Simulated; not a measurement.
# Tc of Cu3Au (Pm-3m) from its phonons

Aim: the phonon-mediated transition temperature of Cu3Au (Pm-3m) at ambient pressure, over a range of μ*. The cell shown first is a relaxed one, from steps not shown here.

Main program and level: unnamed code; DFT PBE, scalar-relativistic, plane waves, PAW.

### 1. The cell after earlier relaxation steps

It takes space group Pm-3m (No. 221, cubic). Conventional cell: a = 3.783 Å, b = 3.783 Å, c = 3.783 Å, α = 90.00°, β = 90.00°, γ = 90.00°. Nearest to Cu lie 8 Cu at 2.68 Å and 4 Au at 2.68 Å. Nearest to Au lie 12 Cu at 2.68 Å. Farther neighbours are not listed.

### 2. Electron–phonon run: q 2×2×2, k 6×6×6, scattering 8×8×8

The run that gives the couplings also evaluates McMillan's and Allen and Dynes's formulas and, where asked, the Eliashberg equations, over a range of μ*.

input.yaml reads:

```yaml
crystal:
  lattice:
    - [3.7833695764, 0.0, 0.0]
    - [0.0, 3.7833695764, 0.0]
    - [0.0, 0.0, 3.7833695764]
  atoms:
    - { symbol: Cu, position: [0.0, 0.5, 0.5] }
    - { symbol: Cu, position: [0.5, 0.0, 0.5] }
    - { symbol: Cu, position: [0.5, 0.5, 0.0] }
    - { symbol: Au, position: [0.0, 0.0, 0.0] }
kpoints:
  mp_grid: { grid: [6, 6, 6] }
hamiltonian:
  xc: pbe
scf:
  occupations: { method: methfessel_paxton, width: 0.2 }
output:
  eigenvalues: true
phonons:
  method: dfpt
  qmesh: [2, 2, 2]
  temperatures: { t_max: 1000, t_step: 50 }
  qpath:
    path:
      - [[0.0, 0.0, 0.0], [0.0, 0.5, 0.0], [0.5, 0.5, 0.0], [0.0, 0.0, 0.0], [0.5, 0.5, 0.5], [0.0, 0.5, 0.0]]
      - [[0.5, 0.5, 0.5], [0.5, 0.5, 0.0]]
    npoints: 10
  electrical_resistivity:
    mesh: [8, 8, 8]
    temperatures: [20.0, 50.0, 77.0, 100.0, 150.0, 200.0, 300.0, 400.0, 600.0, 800.0]
  superconductivity: { mesh: [8, 8, 8] }
```

Launch:

```bash
dft run input.yaml --threads 4 --pin off --max-ram 10240MiB --backend cpu --events-out ev --progress --plain --runs-dir out
```

Numbers of over 12 decimals in the logs are rounded to 6 here.

Output:

```text
Engine: dft, x86_64-unknown-linux-gnu
Pseudopotentials: kind: paw
Pseudopotential: Cu, paw, valence charge 19, recommended cutoff 420 eV (normal), Cu.paw
Pseudopotential: Au, paw, valence charge 19, recommended cutoff 420 eV (normal), Au.paw
Functional definition: PBE
  parameter kappa = 0.804
  parameter beta = 0.066725
  exchange = pbe_x(kappa = kappa, mu = beta*pi^2/3)
  correlation = pbe_c(beta = beta)
Crystal: 4 atoms, lattice volume = 54.155 Å³
Basis set: ecut = 420 eV, 1021 PW (Γ), exchange–correlation on 54×54×54 points (8 copies of the dense FFT grid, shifted against one another)
Bands: 46, of which v1, the nominal top of the filled ones, is band 38 counted from 1 (37 counted from 0)
Symmetry: 48 space group operations
k-points: 20 of 216
Non-local potential: Cu, projectors of the file, l = 0: 3, l = 1: 2, l = 2: 3, l = 3: 1
Non-local potential: Au, projectors of the file, l = 0: 3, l = 1: 2, l = 2: 2, l = 3: 1
PAW form: soft (Blöchl's): semilocal exchange-correlation on the pseudo side does not see the compensation charge
PAW one-centre angular grid: Cu, 590 points (default); XC on 64 Gauss nodes
PAW one-centre angular grid: Au, 590 points (default); XC on 64 Gauss nodes
Initial density: superposition of atomic densities (neutral atoms: chi_scale 0, normalization atom), corrected by the library's trained network
Initial wavefunctions: pseudopotential atomic-orbital guess
Functional: x = pbe(κ = 0.804, μ = 0.219515), c = pbe(β = 0.066725)
SCF iter   1: F=—  HF=-33025.003391 eV  |F-HF|=—  |Δ(HF+E_count)|=         —  Δρ=1.79e-3  dr2=6.89e-4  ethr=1.77e-3  ⟨swp⟩=5.8  Hψ=3024  notcnv=0  defer=6
preconditioner: auto → Kerker (q_TF=auto, 2.887 Å⁻¹)  [metal: Δε(μ)=0.115 eV  Ē_g=10.275 eV  σ=0.200 eV  W_gap=0.41  n_scr=26 (ndim 8)  ℏωp=33.5 eV  f_vac=0.000  D(μ)=1.54/eV (n_scr^D=6)]
SCF iter   2: F=—  HF=-33025.004075 eV  |F-HF|=—  |Δ(HF+E_count)|=   6.85e-4  S|Δr|=    0.00e0  Δρ=1.01e-3  dr2=2.35e-4  ethr=9.07e-7  ⟨swp⟩=2.2  Hψ=1829  notcnv=0  defer=6
SCF iter   3: F=—  HF=-33025.004193 eV  |F-HF|=—  |Δ(HF+E_count)|=   1.18e-4  S|Δr|=    0.00e0  Δρ=1.87e-4  dr2=1.92e-5  ethr=3.09e-7  ⟨swp⟩=2.1  Hψ=1032  notcnv=0  defer=6
SCF iter   4: F=—  HF=-33025.004194 eV  |F-HF|=—  |Δ(HF+E_count)|=   8.87e-7  S|Δr|=    0.00e0  Δρ=1.17e-4  dr2=6.64e-6  ethr=2.53e-8  ⟨swp⟩=2.0  Hψ=1294  notcnv=0  defer=6
SCF iter   5: F=—  HF=-33025.004182 eV  |F-HF|=—  |Δ(HF+E_count)|=   1.16e-5  S|Δr|=    0.00e0  Δρ=6.50e-5  dr2=2.17e-6  ethr=8.73e-9  ⟨swp⟩=2.0  Hψ=1221  notcnv=0  defer=6
SCF iter   6: F=—  HF=-33025.004182 eV  |F-HF|=—  |Δ(HF+E_count)|=   3.80e-7  S|Δr|=    0.00e0  Δρ=1.92e-5  dr2=3.37e-7  ethr=2.86e-9  ⟨swp⟩=2.1  Hψ=1165  notcnv=0  defer=6
SCF iter   7: F=—  HF=-33025.004182 eV  |F-HF|=—  |Δ(HF+E_count)|=   7.11e-8  S|Δr|=    0.00e0  Δρ=3.54e-6  dr2=1.18e-8  ethr=4.44e-10  ⟨swp⟩=2.0  Hψ=1155  notcnv=0  defer=6
SCF iter   8: F=—  HF=-33025.004182 eV  |F-HF|=—  |Δ(HF+E_count)|=  4.22e-10  S|Δr|=    0.00e0  Δρ=2.07e-6  dr2=1.27e-9  ethr=1.55e-11  ⟨swp⟩=2.0  Hψ=1237  notcnv=0  defer=6
SCF iter   9: F=—  HF=-33025.004182 eV  |F-HF|=—  |Δ(HF+E_count)|=  1.46e-11  S|Δr|=    0.00e0  Δρ=5.48e-7  dr2=9.47e-11  ethr=1.66e-12  ⟨swp⟩=2.5  Hψ=1632  notcnv=0  defer=6
SCF iter  10: F=—  HF=-33025.004182 eV  |F-HF|=—  |Δ(HF+E_count)|=  1.46e-11  S|Δr|=    0.00e0  Δρ=1.09e-7  dr2=5.39e-12  ethr=1.00e-12  ⟨swp⟩=8.0  Hψ=4758  notcnv=0
SCF iter  11: F=-33025.004182 eV  HF=-33025.004182 eV  |F-HF|=0.00e0  |Δ(HF+E_count)|=  7.28e-12  S|Δr|=    0.00e0  Δρ=3.47e-8  dr2=7.04e-13  ethr=1.00e-12  ⟨swp⟩=4.8  Hψ=3402  notcnv=0
SCF 1 converged in 11 iterations: F = -33025.004182 eV  dr2 = 7.04e-13
  greatest PAW one-centre occupation: 1.000 electrons in one spin orbital (limit 2), on the Au atom at site 3 (counted from 0), in its partial waves of l = 0
Initial density: read from a saved state, or passed on in memory by an earlier SCF of this step, an earlier step, the calling program or the single point that the run made first
iter 1 solved again at ethr=6.03e-9 eV; its pass at ethr=3.10e-3 eV (dr2=4.59e-6 eV) is discarded
SCF iter   1: F=—  HF=-33025.004182 eV  |F-HF|=—  |Δ(HF+E_count)|=         —  Δρ=3.55e-7  dr2=2.76e-11  ethr=6.03e-9  ⟨swp⟩=3.3  Hψ=5708  notcnv=0
eigensolver tolerance schedule: the retry pair's looser diagonalisation over-reported the residual by 166238.05 of it (diagonalisation noise at 0.48 of the residual, at the tolerance the schedule requests for it); recorded, not acted on — ethr = c·dr2/N_el stays at c = 1.0e-1
preconditioner: auto → Kerker (q_TF=auto, 2.887 Å⁻¹)  [metal: Δε(μ)=0.112 eV  Ē_g=10.276 eV  σ=0.200 eV  W_gap=0.40  n_scr=26 (ndim 8)  ℏωp=33.5 eV  f_vac=0.000  D(μ)=1.56/eV (n_scr^D=6)]
SCF iter   2: F=—  HF=-33025.004182 eV  |F-HF|=—  |Δ(HF+E_count)|=   3.52e-9  S|Δr|=    0.00e0  Δρ=2.95e-7  dr2=2.32e-11  ethr=1.00e-12  ⟨swp⟩=3.0  Hψ=2213  notcnv=0
SCF iter   3: F=-33025.004182 eV  HF=-33025.004182 eV  |F-HF|=7.28e-12  |Δ(HF+E_count)|=  7.28e-12  S|Δr|=    0.00e0  Δρ=1.45e-7  dr2=5.24e-12  ethr=1.00e-12  ⟨swp⟩=3.3  Hψ=2911  notcnv=0
SCF 2 converged in 3 iterations: F = -33025.004182 eV  dr2 = 5.24e-12
phonons: the bands overlap, so this run is a metal and interpolates without the dipole-dipole term. If the crystal is really an insulator or semiconductor, its LO-TO splitting is missing
NSCF: frozen V_eff on 20 k-points
NSCF: frozen V_eff on 64 k-points
DFPT response loops at q = (0, 0, 0) (fractional): preconditioner auto → Kerker (q_TF=auto, 2.887 Å⁻¹) (partly filled bands, converged f_vac=0.000); β = 1.00, the filter's whole step (`scf.mixing.beta` (0.50) is not read by the response loops under this deck's `scf.mixing.preconditioner`; to damp them name `kerker` or `kerker_dos`, under which they read `scf.mixing.beta`, and type it under 1.00, their step now; both keys bind the ground state too); Broyden in place of MSR1
NSCF: frozen V_eff on 128 k-points
DFPT response loops at q = (0, 0, -0.5) (fractional): mixed as the last ones told, above
NSCF: frozen V_eff on 128 k-points
DFPT response loops at q = (0, -0.5, -0.5) (fractional): mixed as the last ones told, above
NSCF: frozen V_eff on 128 k-points
DFPT response loops at q = (-0.5, -0.5, -0.5) (fractional): mixed as the last ones told, above
SCF iter   1: F=—  HF=-33025.003391 eV  |F-HF|=—  |Δ(HF+E_count)|=         —  Δρ=1.79e-3  dr2=6.89e-4  ethr=1.77e-3  ⟨swp⟩=5.8  Hψ=3024  notcnv=0  defer=6
SCF iter   2: F=—  HF=-33025.004075 eV  |F-HF|=—  |Δ(HF+E_count)|=   6.85e-4  S|Δr|=    0.00e0  Δρ=1.01e-3  dr2=2.35e-4  ethr=9.07e-7  ⟨swp⟩=2.2  Hψ=1829  notcnv=0  defer=6
SCF iter   3: F=—  HF=-33025.004193 eV  |F-HF|=—  |Δ(HF+E_count)|=   1.18e-4  S|Δr|=    0.00e0  Δρ=1.87e-4  dr2=1.92e-5  ethr=3.09e-7  ⟨swp⟩=2.1  Hψ=1032  notcnv=0  defer=6
SCF iter   4: F=—  HF=-33025.004194 eV  |F-HF|=—  |Δ(HF+E_count)|=   8.87e-7  S|Δr|=    0.00e0  Δρ=1.17e-4  dr2=6.64e-6  ethr=2.53e-8  ⟨swp⟩=2.0  Hψ=1294  notcnv=0  defer=6
SCF iter   5: F=—  HF=-33025.004182 eV  |F-HF|=—  |Δ(HF+E_count)|=   1.16e-5  S|Δr|=    0.00e0  Δρ=6.50e-5  dr2=2.17e-6  ethr=8.73e-9  ⟨swp⟩=2.0  Hψ=1221  notcnv=0  defer=6
SCF iter   6: F=—  HF=-33025.004182 eV  |F-HF|=—  |Δ(HF+E_count)|=   3.80e-7  S|Δr|=    0.00e0  Δρ=1.92e-5  dr2=3.37e-7  ethr=2.86e-9  ⟨swp⟩=2.1  Hψ=1165  notcnv=0  defer=6
SCF iter   7: F=—  HF=-33025.004182 eV  |F-HF|=—  |Δ(HF+E_count)|=   7.11e-8  S|Δr|=    0.00e0  Δρ=3.54e-6  dr2=1.18e-8  ethr=4.44e-10  ⟨swp⟩=2.0  Hψ=1155  notcnv=0  defer=6
SCF iter   8: F=—  HF=-33025.004182 eV  |F-HF|=—  |Δ(HF+E_count)|=  4.22e-10  S|Δr|=    0.00e0  Δρ=2.07e-6  dr2=1.27e-9  ethr=1.55e-11  ⟨swp⟩=2.0  Hψ=1237  notcnv=0  defer=6
SCF iter   9: F=—  HF=-33025.004182 eV  |F-HF|=—  |Δ(HF+E_count)|=  1.46e-11  S|Δr|=    0.00e0  Δρ=5.48e-7  dr2=9.47e-11  ethr=1.66e-12  ⟨swp⟩=2.5  Hψ=1632  notcnv=0  defer=6
SCF iter  10: F=—  HF=-33025.004182 eV  |F-HF|=—  |Δ(HF+E_count)|=  1.46e-11  S|Δr|=    0.00e0  Δρ=1.08e-7  dr2=5.38e-12  ethr=1.00e-12  ⟨swp⟩=2.0  Hψ=2484  notcnv=0
SCF iter  11: F=-33025.004182 eV  HF=-33025.004182 eV  |F-HF|=0.00e0  |Δ(HF+E_count)|=  7.28e-12  S|Δr|=    0.00e0  Δρ=3.48e-8  dr2=7.07e-13  ethr=1.00e-12  ⟨swp⟩=2.2  Hψ=1770  notcnv=0
SCF 3 converged in 11 iterations: F = -33025.004182 eV  dr2 = 7.07e-13
NSCF: frozen V_eff on 20 k-points
NSCF: frozen V_eff on 35 k-points
[...]
SCF converged after 11 iterations
Stability not checked: this state was not tested for a lower state beside it, because cold or Methfessel-Paxton smearing, or corrected tetrahedra, fill the levels in a way that the test cannot read (fill_not_monotonic; see scf.lower_state_search)
Free energy (F): -33025.004182 eV
Harris-Foulkes:  -33025.004182 eV  (|F-HF|=0.00e0)
Internal energy: -33025.000555 eV  (E = F + TS)
E sigma→0 (E₀):  -33025.003275 eV
Entropy (-TS):   -0.003627 eV (-0.907 meV/atom)
Fermi energy:    17.461053 eV
--- Per-component energies (eV) ---
  E_band       = -1305.986033
  E_kinetic    = 1502.822584
  E_local      = -14255.106395  (includes V_loc(G=0)·N_el)
  E_nonlocal   = 1251.104874
  E_hartree    = 6273.224731
  E_xc         = -495.580025
  E_vxc        = -620.497776  (∫ρ·V_xc dr)
  E_paw        = -14702.456045  (= ΣΔE_a)
  E_vpaw       = -1730.761006  (= ΣTr[D̂ρ^β])
  E_aug_tail   = 0.002184  (compensation charges beyond the density's cutoff)
  E_ewald      = -12599.012464
  E_smearing   = -0.003627  (= −TS)
  E_closure    = 0.000000  (closes the sum)
  Σ components = -33025.004182   (vs F -33025.004182, Δ=0.00e0)
--- Band table (eV; the first three rows and the last of 20) ---
  k-point 0: bands = [... 34 lower, 16.0520, 16.0520, 16.0520, 18.6759, 18.6759, 18.6759, 23.2210, 24.6779, ... 4 higher]
  k-point 1: bands = [... 34 lower, 15.8442, 15.9484, 16.0517, 17.1129, 19.5560, 19.5560, 23.7281, 24.5795, ... 4 higher]
  k-point 2: bands = [... 34 lower, 15.5006, 15.6726, 15.9488, 16.0513, 21.3188, 21.3188, 24.1791, 24.3543, ... 4 higher]
  k-point 19: bands = [... 34 lower, 15.8562, 15.8562, 16.4013, 16.4202, 16.4202, 16.4202, 19.7724, 21.3701, ... 4 higher]
--- Phonons (Γ-DFPT): 3 representative perturbations + reference (Σ response iterations 15) ---
  ASR residual: 1.291e-5 → 0.000e0 eV/Å²; symmetrization residual: 3.336e-7 eV/Å²
  ASR residual per site (eV/Å²): 1.19e-5 1.19e-5 1.19e-5 1.29e-5
  Γ frequencies (cm⁻¹): 0.00 0.00 0.00 114.55 114.55 114.55 159.99 159.99 159.99 204.84 204.84 204.84
--- Phonons (arbitrary-q DFPT): 4 irreducible q on the 2×2×2 mesh ---
  q = [0.0000, 0.0000, 0.0000] (star 1, of the zone-centre solve; hermiticity 7.62e-8, symmetrization 2.29e-12): 0.00 0.00 0.00 114.55 114.55 114.55 159.99 159.99 159.99 204.84 204.84 204.84
  q = [0.0000, 0.0000, -0.5000] (star 3, 7 solved perturbations in 400 linear systems a pass and spin channel, the states on 64 of 216 k-point pairs; hermiticity 1.14e-7, symmetrization 2.25e-12): 77.13 77.13 103.25 103.25 106.08 129.30 163.45 172.46 172.46 179.20 180.84 180.84
  q = [0.0000, -0.5000, -0.5000] (star 3, 7 solved perturbations in 400 linear systems a pass and spin channel, the states on 64 of 216 k-point pairs; hermiticity 1.92e-7, symmetrization 1.23e-12): 77.56 77.56 79.28 103.80 114.00 136.99 147.15 162.58 162.58 184.11 184.11 193.75
  q = [-0.5000, -0.5000, -0.5000] (star 1, 3 solved perturbations in 144 linear systems a pass and spin channel, the states on 64 of 216 k-point pairs; hermiticity 1.17e-7, symmetrization 6.13e-12): 69.67 69.67 69.67 81.70 81.70 135.79 135.79 135.79 174.76 218.49 218.49 218.49
  sum rule: each row above includes the acoustic sum rule's correction from the zone centre's row sums; it moved no ω² by more than (0.23 cm⁻¹)²
  mesh force constants: q→R imaginary residual 1.68e-17; ASR residual 1.291e-5 → 0.000e0 eV/Å²; symmetrization residual 8.882e-15 eV/Å²
  interpolated dispersion: 62 rows × 12 modes
  density of states and harmonic sums: on the 16×16×16 q-mesh, interpolated from the force constants of a 2×2×2 supercell (no non-analytic term)
  largest difference from the sums on the solved wave vectors: F 9.34e-2 eV, S 1.26e-4 and C_V 3.23e-5 eV/K
  zero-point energy: 0.100376 eV/cell   skipped modes (ω ≤ 0): 3   left out of the sums: 6.10e-5 of the cell's modes: C_V's classical limit lies that fraction below 3 k_B per atom; for a crystal, a wire or a layer, F and S can be off by more, and a phonons.interpolated_qmesh denser along its periods is the remedy for the sampling
--- Electrical resistivity: potentials and phonons of a 2×2×2 supercell ---
  scattering by harmonic phonons alone, with no dipole-dipole term; scattering by other electrons, impurities, surfaces and spin disorder is left out, and so is spin–orbit coupling
  the resistivity is that of a variational response, whose dependence on the energy is improved iteratively
  at the Fermi level of each mesh (of a tensor a third of its trace):
           mesh   spin    states/(eV spin)  plasma energy (eV)         λ      λ_tr    ħω_log (meV)
          8×8×8                     0.7336              5.2685    0.1799    0.2026          13.525
          4×4×4                     0.6120              3.6434    0.1664    0.1906          13.818
  resistivity on the deck's mesh, µΩ·cm:
     T (K)       trace/3  mesh converged            xx            yy            zz    lowest order   relaxation time
     20.00     2.4651e-2              no     2.4651e-2     2.4651e-2     2.4651e-2       4.5820e-2         2.7369e-2
     50.00     5.3601e-1              no     5.3601e-1     5.3601e-1     5.3601e-1       6.7192e-1         5.3655e-1
     77.00      1.3571e0              no      1.3571e0      1.3571e0      1.3571e0        1.5321e0          1.3497e0
    100.00      2.1087e0              no      2.1087e0      2.1087e0      2.1087e0        2.2944e0          2.0981e0
    150.00      3.6883e0              no      3.6883e0      3.6883e0      3.6883e0        3.9049e0          3.6758e0
    200.00      5.1793e0              no      5.1793e0      5.1793e0      5.1793e0        5.4451e0          5.1659e0
    300.00      8.0039e0              no      8.0039e0      8.0039e0      8.0039e0        8.3965e0          7.9886e0
    400.00      1.0691e1              no      1.0691e1      1.0691e1      1.0691e1        1.1248e1          1.0679e1
    600.00      1.5728e1              no      1.5728e1      1.5728e1      1.5728e1        1.6764e1          1.5741e1
    800.00      2.0372e1              no      2.0372e1      2.0372e1      2.0372e1        2.2072e1          2.0435e1
  mean free path at 20 K (of a tensor a third of its trace): 8915 nm by what each carries, 5590 by the Fermi surface alone
  mean free path at 50 K (of a tensor a third of its trace): 358 nm by what each carries, 257 by the Fermi surface alone
  mean free path at 77 K (of a tensor a third of its trace): 135 nm by what each carries, 102 by the Fermi surface alone
  mean free path at 100 K (of a tensor a third of its trace): 84.6 nm by what each carries, 65.3 by the Fermi surface alone
  mean free path at 150 K (of a tensor a third of its trace): 47.4 nm by what each carries, 37.4 by the Fermi surface alone
  mean free path at 200 K (of a tensor a third of its trace): 33.6 nm by what each carries, 26.6 by the Fermi surface alone
  mean free path at 300 K (of a tensor a third of its trace): 21.8 nm by what each carries, 17.2 by the Fermi surface alone
  mean free path at 400 K (of a tensor a third of its trace): 16.5 nm by what each carries, 12.9 by the Fermi surface alone
  mean free path at 600 K (of a tensor a third of its trace): 11.6 nm by what each carries, 8.76 by the Fermi surface alone
  mean free path at 800 K (of a tensor a third of its trace): 9.22 nm by what each carries, 6.76 by the Fermi surface alone
  the resistivity times a path that all electrons share, by the Fermi surface of the deck's mesh alone (a third of the trace): 1.378e-15 Ω·m²
  not converged in the mesh (λ; λ_tr; the resistivity at 20 K by 71.77 %; the resistivity at 50 K by 101.11 %; the resistivity at 77 K by 99.69 %; the resistivity at 100 K by 99.41 %; the resistivity at 150 K by 99.79 %; the resistivity at 200 K by 100.60 %; the resistivity at 300 K by 102.70 %; the resistivity at 400 K by 105.11 %; the resistivity at 600 K by 110.41 %; the resistivity at 800 K by 115.97 %): between  [...]
  vibrations of 8 cells: unjudged by the run; compare a larger repeat
  the changes of the potential over all sites missed a rigid shift's by 0.00 % (the site terms' by 0.01 %)
  at the force constants' own smearing the fine mesh and the k-points of their solves give squared frequencies that differ by 9.6 % of the larger at the most, at (-0.5, -0.5, -0.5)
--- Superconductivity: potentials and phonons of a 2×2×2 supercell ---
           mesh         λ    ħω_log (meV)  μ* declared at (meV)
          8×8×8    0.1799          13.525               15.746
          4×4×4    0.1664          13.818               15.711
  λ by the species' shares of the modes' patterns: Cu 0.1256, Au 0.0543
  with the Fermi level up to 26.9 meV (the hardest mode) off, states and modes as they are: density of states 0.6834 to 0.7738 /eV of one spin and cell, λ 0.1746 to 0.1832
  transition temperature on the deck's mesh (K), isotropic and anisotropic, restricted to the Fermi surface (FSR) and over the full bandwidth (FBW), and the last with the density of states resolved in a narrower window:
        μ*   McMillan   Allen–Dynes      iso. FSR      iso. FBW    aniso. FSR    aniso. FBW  narrow window
      0.08      0.000         0.000    none_found    none_found    none_found    none_found     none_found
      0.10      0.000         0.000    none_found    none_found    none_found    none_found     none_found
      0.12      0.000         0.000    none_found    none_found    none_found    none_found     none_found
      0.13      0.000         0.000    none_found    none_found    none_found    none_found     none_found
      0.14      0.000         0.000    none_found    none_found    none_found    none_found     none_found
      0.16      0.000         0.000    none_found    none_found    none_found    none_found     none_found
      0.20          -             -    none_found    none_found    none_found    none_found     none_found
  none_found: no transition down to 0.1 K
  isotope coefficients −∂ln Tc/∂ln M under μ* = 0.13, the force constants as they are, of the isotropic transitions restricted to the Fermi surface and over the full bandwidth: Cu - and -, Au - and -
  not converged in the mesh (λ): between neighbouring meshes, the two finest first, λ moves by 7.53 % and the anisotropic transition temperature over the full bandwidth at μ* = 0.13 by nothing (neither mesh has one); converged means that the two finest part by at most 2.00 % and 5.00 %
  vibrations of 8 cells: unjudged by the run; compare a larger repeat
  the changes of the potential over all sites missed a rigid shift's by 0.00 % (the site terms' by 0.01 %)
  at the force constants' own smearing the fine mesh and the k-points of their solves give squared frequencies that differ by 9.6 % of the larger at the most, at (-0.5, -0.5, -0.5)
```

It took 3.3 min on 4 threads of Intel Xeon 6975P-C (Granite Rapids), shared host; peak memory 4.4 GiB.

The column dr2 measures how far the density is from self-consistency, as an energy; F and HF (Harris–Foulkes) agree once it is small.

This step gave:

```yaml
volume_per_atom: 13.54 Å³
metallic_on_mesh: yes
gap_on_the_k_mesh: 0 eV
zero_point_energy: 0.1004 eV/cell
share_of_imaginary_modes_in_the_plain_interpolation_between_solved_wavevectors: 0
highest_frequency_solved_or_plainly_interpolated: 218.5 cm⁻¹
debye_temperature_second_moment: 265 K
resistivity_at_300_k: 8.004 μΩ cm
coupling_constant_lambda: 0.1799
density_of_states_at_the_fermi_level: 0.7336 states/eV a spin and cell
log_mean_phonon_energy_omega_log: 13.53 meV
transport_coupling_constant_lambda_tr: 0.2026, 0.2026, 0.2026 (xx, yy, zz)
drude_plasma_energy: 5.269, 5.269, 5.269 eV (xx, yy, zz)
resistivity_times_mean_free_path: 13.78, 13.78, 13.78 × 10⁻¹⁶ Ω m² (xx, yy, zz)
second_moment_phonon_energy_omega: 15.75 meV
```

An empty cell: under 1 mK by a formula, or no transition down to the floor of the Eliashberg search. Transition temperatures:

| μ* | McMillan Tc (K) | Allen–Dynes Tc (K) |
| --- | --- | --- |
| 0.08 | - | - |
| 0.1 | - | - |
| 0.12 | - | - |
| 0.13 | - | - |
| 0.14 | - | - |
| 0.16 | - | - |
| 0.2 | - | - |

(Part 1 of 2 ends here.)

[Logs are printed without paths, hosts, clocks, repeated set-up lines and the standing remarks that a program may print on its own settings, such as how far it seeks lower states.]

[Hosts, paths, dates, database ids (printed as entryN), source tags and the programs' standing remarks are cut or masked in the printed files.]
